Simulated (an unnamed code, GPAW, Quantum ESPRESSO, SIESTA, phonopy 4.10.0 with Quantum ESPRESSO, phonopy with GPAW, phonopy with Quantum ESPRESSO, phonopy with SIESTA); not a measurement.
## Sn (Fd-3m): bases and programs for finite displacements

Wanted: supercells of Sn (Fd-3m) of one size, with several sources of forces.

Method: DFT PBE, plane waves, GBRV ultrasoft pseudopotentials (first level), in Quantum ESPRESSO 7.5.

The database entry behind the starting cell differs from later determinations by our own check (about 0.3 % short, nanocrystals), so it need not match the best structure at ambient conditions.

## (1) Starting point

It takes space group Fd-3m (No. 227, cubic). The conventional cell has a = 6.467 Å, b = 6.467 Å, c = 6.467 Å, α = 90.00°, β = 90.00°, γ = 90.00°. Sn has 4 Sn at 2.80 Å nearest.

## (2) A first look

A cheap run with smearing and empty bands tells whether the crystal has a gap, which sets the smearing width and the k meshes later on.

This step: DFT PBE, scalar-relativistic, plane waves, PAW; PAW set soft_1 (unnamed code).

Input file input.yaml:

```yaml
crystal:
  lattice:
    - [-3.2333428, 0.0, 3.2333428]
    - [0.0, 3.2333428, 3.2333428]
    - [-3.2333428, 3.2333428, 0.0]
  atoms:
    - { symbol: Sn, position: [0.5, 0.5, 0.5] }
    - { symbol: Sn, position: [0.25, 0.25, 0.25] }
kpoints:
  mp_grid: { grid: [6, 6, 6] }
hamiltonian:
  xc: pbe
  pseudopotentials: { kind: paw, paw: { folder: soft_1 } }
scf:
  occupations: { method: gaussian, width: 0.1 }
output:
  forces: true
  stress: true
  eigenvalues: true
```

Started as:

```
dft run input.yaml --threads 8 --pin off --max-ram 17408MiB --backend cpu --events-out ev --progress --plain --runs-dir out
```

Numbers of over 12 decimals in the logs are rounded to 6 here.

The log of the run:

```text
Engine: dft, aarch64-unknown-linux-gnu
Pseudopotentials: kind: paw
Pseudopotential: Sn, paw, valence charge 14, recommended cutoff 420 eV (normal), soft_1/Sn.paw
Functional definition: PBE
  parameter kappa = 0.804
  parameter beta = 0.066725
  exchange = pbe_x(kappa = kappa, mu = beta*pi^2/3)
  correlation = pbe_c(beta = beta)
Crystal: 2 atoms, lattice volume = 67.606 Å³
Basis set: ecut = 420 eV, 1363 PW (Γ), exchange–correlation on 64×64×64 points (8 copies of the dense FFT grid, shifted against one another)
Bands: 18, of which v1, the nominal top of the filled ones, is band 14 counted from 1 (13 counted from 0)
Symmetry: 48 space group operations
Space group: Fd-3m (ITA 227), of the structure as read, at distance tolerance 4.1e-5 Å
k-points: 16 of 216
Non-local potential: Sn, projectors of the file, l = 0: 2, l = 1: 2, l = 2: 2, l = 3: 1
[...]
E_aug_tail   = 0.000573  (compensation charges beyond the density's cutoff)
  E_ewald      = -2351.022677
  E_smearing   = -0.001441  (= −TS)
  E_closure    = -0.000000  (closes the sum)
  Σ components = -12048.477004   (vs F -12048.477004, Δ=0.00e0)
--- Forces (eV/Å), atoms counted from 1 ---
  atom   1  Sn    -0.00000000     0.00000000    -0.00000000
  atom   2  Sn    -0.00000000     0.00000000     0.00000000
  max |Σ_I F_I| component: 1.20e-16 eV/Å
--- Stress (GPa, compression-positive) ---
        3.889950       0.000000       0.000000
       -0.000000       3.889950       0.000000
        0.000000       0.000000       3.889950
  P = ⅓ Tr σ = 3.8900 GPa (38.900 kbar)
--- Band table (eV; the first three rows and the last of 16) ---
  k-point 0: bands = [... 10 lower, -2.6508, 7.4642, 8.1131, 8.1131, 8.1131, 10.1848, 10.1848, 10.1848]
  k-point 1: bands = [... 10 lower, -2.3811, 5.2309, 7.6620, 7.6620, 8.6103, 10.7577, 10.7577, 11.4136]
  k-point 2: bands = [... 10 lower, -1.6392, 2.8860, 7.1005, 7.1005, 8.2121, 11.2458, 11.2458, 13.7022]
  k-point 15: bands = [... 10 lower, 0.5250, 0.5250, 5.0662, 5.0662, 10.3236, 10.3236, 13.4205, 13.4205]
[key lines of the parts left out:]
SCF converged after 6 iterations
Free energy (F): -12048.477004 eV
Fermi energy:    8.024677 eV
```

The job ended after 1.8 s (8 threads of Arm Neoverse V1, shared host; peak memory 0.35 GiB).

Numbers from this step:

- pressure: 3.890 GPa
- volume per atom: 33.80 Å³
- gap on the k-mesh: 0 eV

No gap opens on this mesh, so smearing is kept; the start stands at 3.9 GPa.

## (3) The level's own cell, Quantum ESPRESSO PBE

A level has its own equilibrium cell, which is sought here; levels that aren't relaxed below take the first one's cell. Plane waves with GBRV ultrasoft potentials: the basis doesn't move with the atoms and converges with the cutoff.

This step: DFT PBE, plane waves, GBRV ultrasoft pseudopotentials (Quantum ESPRESSO 7.5).

Input file relax.py:

```python
import os
import numpy as np
from ase.io import read, write
from ase.calculators.espresso import Espresso, EspressoProfile
from ase.constraints import FixSymmetry
from ase.optimize import BFGS
from ase.filters import FrechetCellFilter

def calculator(label):
    return Espresso(profile=EspressoProfile(command='mpirun -n 8 pw.x -nk 8', pseudo_dir=os.path.abspath('pseudo')), directory=label,
                    pseudopotentials={'Sn': 'Sn.upf'}, kpts=(12, 12, 12),
                    input_data=dict(ecutwfc=54.0, ecutrho=324.0, occupations='smearing', smearing='fd', degauss=0.00735, conv_thr=1e-10,
                                    mixing_beta=0.7, electron_maxstep=200, tprnfor=True, tstress=True))

atoms = read('POSCAR')
atoms.set_constraint(FixSymmetry(atoms, symprec=1e-3))
atoms.calc = calculator('relax')
opt = BFGS(FrechetCellFilter(atoms), trajectory='relax.traj')
if not opt.run(fmax=0.002, steps=80):
    raise RuntimeError('relaxation not converged')
print('cell', atoms.cell.cellpar().round(4), 'volume per atom', round(atoms.get_volume() / len(atoms), 4))
```

Input file POSCAR:

```
Sn
 1.0000000000000000
    -3.2333428000000000    0.0000000000000000    3.2333428000000000
     0.0000000000000000    3.2333428000000000    3.2333428000000000
    -3.2333428000000000    3.2333428000000000    0.0000000000000000
 Sn 
   2
Direct
  0.5000000000000000  0.5000000000000000  0.5000000000000000
  0.2500000000000000  0.2500000000000000  0.2500000000000000
```

Started as:

```
python relax.py
```

The log of the run:

```text
[clock times left out]
Step          Energy          fmax
BFGS:    0    -4333.289972        0.542735
BFGS:    1    -4333.306877        0.424773
BFGS:    2    -4333.345938        0.025310
BFGS:    3    -4333.347429        0.002955
BFGS:    4    -4333.347576        0.001379
cell [ 4.6596  4.6596  4.6596 60.     60.     60.    ] volume per atom 35.7683
```

Relaxation path:

| step | energy less that of the first step (eV) | volume (Å³) |
| --- | --- | --- |
| 1 | 0.0000 | 67.61 |
| 2 | -0.0169 | 68.40 |
| 3 | -0.0560 | 71.32 |
| 4 | -0.0575 | 71.51 |
| 5 | -0.0576 | 71.54 |

| conventional cell, symmetrised | before | after | change |
| --- | --- | --- | --- |
| a (Å) | 6.467 | 6.590 | +1.9 % |
| b (Å) | 6.467 | 6.590 | +1.9 % |
| c (Å) | 6.467 | 6.590 | +1.9 % |
| volume (Å³/atom) | 33.80 | 35.77 | +5.8 % |

Final coordinates:

```
CELL_PARAMETERS angstrom
-3.29483 0.00000 3.29483
0.00000 3.29483 3.29483
-3.29483 3.29483 0.00000
ATOMIC_POSITIONS crystal
Sn 0.50000 0.50000 0.50000
Sn 0.25000 0.25000 0.25000
```

Worked out from the results:

```yaml
volume_per_atom: 35.77 Å³
```

The cutoff is raised for this step, since the stress converges more slowly than the forces and a low one would shrink the cell.

## (4) Forces on displaced supercells, Quantum ESPRESSO PBE (own cell)

Moving one atom of a 2×2×2 supercell by 0.02 Å and reading all forces gives a row of force constants; symmetry keeps the number of cells small.

Input file forces.py:

```python
import os
import numpy as np
from ase.io import read, write
from ase.calculators.espresso import Espresso, EspressoProfile
from glob import glob

def calculator(label):
    return Espresso(profile=EspressoProfile(command='mpirun -n 8 pw.x -nk 8', pseudo_dir=os.path.abspath('pseudo')), directory=label,
                    pseudopotentials={'Sn': 'Sn.upf'}, kpts=(5, 5, 5),
                    input_data=dict(ecutwfc=40.0, ecutrho=240.0, occupations='smearing', smearing='fd', degauss=0.00735, conv_thr=1e-10,
                                    mixing_beta=0.7, electron_maxstep=200, tprnfor=True, tstress=False))

forces = []
for name in sorted(glob('POSCAR-*')):
    atoms = read(name, format='vasp')
    atoms.calc = calculator(name.replace('POSCAR', 'disp'))
    forces.append(atoms.get_forces())
    print(name, 'energy', round(atoms.get_potential_energy(), 6), 'eV  largest force', round(float(abs(forces[-1]).max()), 5), 'eV/A', flush=True)
np.save('forces.npy', np.array(forces))
```

Input file POSCAR:

```
Sn
 1.0000000000000000
    -3.2948288999999993    0.0000000000000000    3.2948288999999997
     0.0000000000000000    3.2948289000000006    3.2948289000000002
    -3.2948288999999993    3.2948288999999997    0.0000000000000000
 Sn 
   2
Direct
  0.5000000000000001  0.4999999999999998  0.5000000000000001
  0.2500000000000001  0.2499999999999999  0.2500000000000001
```

Input file displace.py:

```python
import phonopy
from phonopy.interface.calculator import read_crystal_structure, write_supercells_with_displacements

cell, info = read_crystal_structure('POSCAR', interface_mode='vasp')
ph = phonopy.Phonopy(cell, supercell_matrix=[2, 2, 2], primitive_matrix='P')
ph.generate_displacements(distance=0.02)
write_supercells_with_displacements('vasp', ph.supercell, ph.supercells_with_displacements)
ph.save('phonopy_disp.yaml')
print(len(ph.supercells_with_displacements), 'displaced supercells of', len(ph.supercell), 'atoms')
```

Started as:

```
python displace.py
python forces.py
```

The log of the run:

```text
POSCAR-001 energy -34664.805501 eV  largest force 0.10708 eV/A
```

The largest force component is 0.11 eV/Å. The forces are taken at 40 Ry, well under the cutoff of the relaxation, so they carry a larger basis error.

## (5) Force constants by phonopy, Quantum ESPRESSO PBE (own cell)

Forces over shifts give the constants, symmetry fills in the rest, and the drift of the forces is removed so that the acoustic modes vanish at Γ. Only wavevectors that fit the supercell are exact.

Input file phonons.py:

```python
import numpy as np
import phonopy

ph = phonopy.load('phonopy_disp.yaml', produce_fc=False, is_nac=False)
f = np.load('forces.npy')
ph.forces = f - f.mean(axis=1, keepdims=True)
ph.produce_force_constants()
ph.symmetrize_force_constants()
ph.run_mesh([2, 2, 2], is_gamma_center=True)
for q, w, x in zip(ph.mesh.qpoints, ph.mesh.weights, ph.mesh.frequencies):
    print('q', np.round(q, 4), 'weight', w, 'THz', np.round(x, 3))
ph.run_mesh([15, 15, 15], is_gamma_center=True)
ph.run_thermal_properties(temperatures=[100, 300], cutoff_frequency=0.05)
for t, F, S, C in zip(*ph.thermal_properties.thermal_properties):
    print(f'T {t:.0f} K  F {F:.3f} kJ/mol  S {S:.3f} J/K/mol  Cv {C:.3f} J/K/mol')
```

Started as:

```
python phonons.py
```

The log of the run:

```text
q [0. 0. 0.] weight 1 THz [-0.     0.     0.     5.354  5.354  5.354]
q [-0.5  0.   0. ] weight 4 THz [0.918 0.918 3.775 4.565 5.379 5.379]
q [-0.5 -0.5  0. ] weight 3 THz [1.024 1.024 4.358 4.358 5.219 5.219]
T 100 K  F 2.233 kJ/mol  S 41.255 J/K/mol  Cv 38.320 J/K/mol
T 300 K  F -11.637 kJ/mol  S 90.310 J/K/mol  Cv 48.271 J/K/mol
```

Numbers from this step:

- share of modes beyond 3i cm⁻¹ on the dense interpolated mesh: 0
- mean frequency: 116.7 cm⁻¹
- Debye temperature (second moment): 245 K
- logarithmic mean frequency: 94.2 cm⁻¹
- lowest frequency on the path: 0 cm⁻¹
- highest optical zone-centre mode (no LO-TO term): 178.6 cm⁻¹
- lowest optical zone-centre mode: 178.6 cm⁻¹
- lowest mode on the q mesh (acoustic ones at the zone centre apart): 30.61 cm⁻¹
- zero-point energy per atom: 21.7 meV
- heat capacity at 300 K: 24.14 J/(mol atoms K)
- vibrational entropy at 300 K: 45.17 J/(mol atoms K)

No LO-TO term; unit eigenvectors of the mass-weighted matrix. Modes at Γ:

| mode | frequency (cm⁻¹) | symmetry |
| --- | --- | --- |
| 1 | 0.0 | T1u |
| 2 | 0.0 | T1u |
| 3 | 0.0 | T1u |
| 4 | 178.6 | T2g |
| 5 | 178.6 | T2g |
| 6 | 178.6 | T2g |

Displacements in mode 5 (178.6 cm⁻¹), the largest set to 1:
```
Sn1  0.00 -0.01  1.00
Sn2  0.00  0.01 -1.00
```

Frequencies (cm⁻¹) at each irreducible wavevector; negative means imaginary. Frequencies by wavevector:

| q (fractions) | star | mode 1 | mode 2 | mode 3 | mode 4 | mode 5 | mode 6 |
| --- | --- | --- | --- | --- | --- | --- | --- |
| 0 0 0 | 1 | 0 | 0 | 0 | 178.6 | 178.6 | 178.6 |
| -0.5 0 0 | 4 | 30.61 | 30.61 | 125.9 | 152.3 | 179.4 | 179.4 |
| -0.5 -0.5 0 | 3 | 34.15 | 34.15 | 145.4 | 145.4 | 174.1 | 174.1 |

Phonopy, no LO-TO term. The phonon branches at the labelled points (cm⁻¹):

| point | branch 1 | branch 2 | branch 3 | branch 4 | branch 5 | branch 6 |
| --- | --- | --- | --- | --- | --- | --- |
| Γ | 0 | 0 | 0 | 179 | 179 | 179 |
| halfway | 23 | 23 | 83 | 175 | 177 | 177 |
| X | 34 | 34 | 145 | 145 | 174 | 174 |
| halfway | 34 | 47 | 142 | 144 | 175 | 175 |
| U | 34 | 64 | 132 | 143 | 176 | 178 |
| jump to K | 34 | 64 | 132 | 143 | 176 | 178 |
| halfway | 26 | 41 | 82 | 170 | 179 | 179 |
| Γ | 0 | 0 | 0 | 179 | 179 | 179 |
| halfway | 21 | 21 | 74 | 173 | 179 | 179 |
| L | 31 | 31 | 126 | 152 | 179 | 179 |
| halfway | 35 | 58 | 123 | 149 | 178 | 179 |
| W | 56 | 56 | 136 | 136 | 177 | 177 |
| halfway | 46 | 46 | 141 | 141 | 176 | 176 |
| X | 34 | 34 | 145 | 145 | 174 | 174 |

The phonon branches as a text plot (rows in cm⁻¹):

```
    176 |********************************************************
    168 |        **            **            **
    161 |          *          *                **
    153 |           *        *                   *****
    146 |            ********                         ***     ***
    138 |           *   *                                *****
    131 |          *     *                              **
    123 |                 **                     *******
    116 |         *         *                   *
    108 |        *           *                 *
    101 |                     *
     93 |       *              *              *
     86 |      *                *            *
     78 |
     71 |     *           ***    *          *
     64 |                *   *             *           ***
     56 |    *          *     *   *                  **   ***
     49 |                      *          *              *   *
     41 |   *         **        *  *                *  **     **
     34 |         *************  *       *       ******         *
     26 |  *   ***             ** * *   *    ****
     19 |    **                  *** **   ***
     11 | ***                      **   **
      4 |**                          ***
         Γ           X  U|K            Γ         L        W     X
```

Harmonic thermodynamic functions per atom, summed by phonopy over a mesh off the zone centre; melting is ignored. Thermodynamic functions:

| T (K) | F_vib (meV/atom) | S (J/mol-atom/K) | C_V (J/mol-atom/K) |
| --- | --- | --- | --- |
| 0 | 21.7 | 0 | 0 |
| 50 | 19.56 | 9.868 | 11.68 |
| 100 | 11.56 | 20.64 | 19.16 |
| 200 | -18.21 | 35.55 | 23.2 |
| 300 | -60.35 | 45.17 | 24.14 |
| 400 | -111 | 52.17 | 24.48 |
| 500 | -168 | 57.66 | 24.65 |
| 600 | -230.1 | 62.16 | 24.74 |
| 700 | -296.6 | 65.98 | 24.79 |
| 800 | -366.7 | 69.29 | 24.83 |
| 900 | -440.1 | 72.22 | 24.85 |
| 1000 | -516.3 | 74.83 | 24.87 |

The lowest mode on the 2×2×2 mesh, acoustic ones at Γ apart, lies at 31 cm⁻¹.

## (6) Relaxing the cell, GPAW PBE

A level has its own equilibrium cell, which is sought here; levels that aren't relaxed below take the first one's cell. Plane waves don't move with the atoms and converge with the cutoff; the PAW setups add fixed atomic parts.

This step: DFT PBE, scalar-relativistic, plane waves, GPAW PAW setups (GPAW 26.7.0).

Input file relax.py:

```python
import os
import numpy as np
from ase.io import read, write
from gpaw import GPAW, PW, FermiDirac
from ase.constraints import FixSymmetry
from ase.optimize import BFGS
from ase.filters import FrechetCellFilter

def calculator(label):
    return GPAW(mode=PW(650), xc='PBE', kpts={'size': (12, 12, 12), 'gamma': True}, occupations=FermiDirac(0.1),
                convergence={'forces': 1e-4, 'density': 1e-7}, maxiter=200, txt=label + '.txt')

atoms = read('POSCAR')
atoms.set_constraint(FixSymmetry(atoms, symprec=1e-3))
atoms.calc = calculator('relax')
opt = BFGS(FrechetCellFilter(atoms), trajectory='relax.traj')
if not opt.run(fmax=0.002, steps=80):
    raise RuntimeError('relaxation not converged')
print('cell', atoms.cell.cellpar().round(4), 'volume per atom', round(atoms.get_volume() / len(atoms), 4))
```

POSCAR is that of step 4.

Started as:

```
mpirun -n 8 gpaw python relax.py
```

The log of the run:

```text
[clock times left out]
Step          Energy          fmax
BFGS:    0       -8.128513        0.206522
BFGS:    1       -8.130170        0.167689
BFGS:    2       -8.133456        0.005484
BFGS:    3       -8.133460        0.000153
cell [ 4.6973  4.6973  4.6973 60.     60.     60.    ] volume per atom 36.6438
cell [ 4.6973  4.6973  4.6973 60.     60.     60.    ] volume per atom 36.6438
cell [ 4.6973  4.6973  4.6973 60.     60.     60.    ] volume per atom 36.6438
cell [ 4.6973  4.6973  4.6973 60.     60.     60.    ] volume per atom 36.6438
cell [ 4.6973  4.6973  4.6973 60.     60.     60.    ] volume per atom 36.6438
cell [ 4.6973  4.6973  4.6973 60.     60.     60.    ] volume per atom 36.6438
cell [ 4.6973  4.6973  4.6973 60.     60.     60.    ] volume per atom 36.6438
cell [ 4.6973  4.6973  4.6973 60.     60.     60.    ] volume per atom 36.6438
```

The steps of the relaxation:

| step | energy less that of the first step (eV) | volume (Å³) |
| --- | --- | --- |
| 1 | 0.0000 | 71.54 |
| 2 | -0.0017 | 71.85 |
| 3 | -0.0049 | 73.24 |
| 4 | -0.0049 | 73.29 |

| conventional cell, symmetrised | before | after | change |
| --- | --- | --- | --- |
| a (Å) | 6.590 | 6.643 | +0.8 % |
| b (Å) | 6.590 | 6.643 | +0.8 % |
| c (Å) | 6.590 | 6.643 | +0.8 % |
| volume (Å³/atom) | 35.77 | 36.64 | +2.4 % |

Final coordinates:

```xyz
2
Lattice="-3.3215 0.0000 3.3215 0.0000 3.3215 3.3215 -3.3215 3.3215 0.0000" Properties=species:S:1:pos:R:3 pbc="T T T"
Sn   -3.3215    3.3215    3.3215
Sn   -1.6607    1.6607    1.6607
```

Numbers from this step:

```yaml
volume_per_atom: 36.64 Å³
```

Its volume is 2.4 % above that of the first level. The cutoff is raised for this step, since the stress converges more slowly than the forces and a low one would shrink the cell.

## (7) Forces on displaced supercells, GPAW PBE (own cell)

Input file forces.py:

```python
import os
import numpy as np
from ase.io import read, write
from gpaw import GPAW, PW, FermiDirac
from glob import glob
from ase.parallel import parprint, world

def calculator(label):
    return GPAW(mode=PW(600), xc='PBE', kpts={'size': (5, 5, 5), 'gamma': True}, occupations=FermiDirac(0.1),
                convergence={'forces': 1e-4, 'density': 1e-7}, maxiter=200, txt=label + '.txt')

forces = []
for name in sorted(glob('POSCAR-*')):
    atoms = read(name, format='vasp')
    atoms.calc = calculator(name.replace('POSCAR', 'disp'))
    forces.append(atoms.get_forces())
    parprint(name, 'energy', round(atoms.get_potential_energy(), 6), 'eV  largest force', round(float(abs(forces[-1]).max()), 5), 'eV/A', flush=True)
if world.rank == 0:
    np.save('forces.npy', np.array(forces))
```

Input file POSCAR:

```
Sn
 1.0000000000000000
    -3.3214946000000007    0.0000000000000000    3.3214946000000007
     0.0000000000000000    3.3214945999999999    3.3214946000000007
    -3.3214946000000007    3.3214946000000003    0.0000000000000000
 Sn 
   2
Direct
  0.5000000000000000  0.5000000000000000  0.5000000000000000
  0.2500000000000000  0.2500000000000000  0.2500000000000000
```

displace.py is that of step 4.

Started as:

```
python displace.py
mpirun -n 8 gpaw python forces.py
```

The log of the run:

```text
POSCAR-001 energy -65.025354 eV  largest force 0.09987 eV/A
```

Worked out from the results:

| Item | Value |
| --- | --- |
| net force left over, by displaced cell | 2.00e-5 eV/Å |

The largest force component is 0.100 eV/Å.

[end of part 1 of 3]

[Host names and launcher messages were left out of these logs when they were recorded.]

[Logs are printed without paths, hosts, clocks, repeated set-up lines and the standing remarks that a program may print on its own settings, such as how far it seeks lower states.]

[Hosts, paths, dates, database ids (printed as entryN), source tags and the programs' standing remarks are cut or masked in the printed files.]
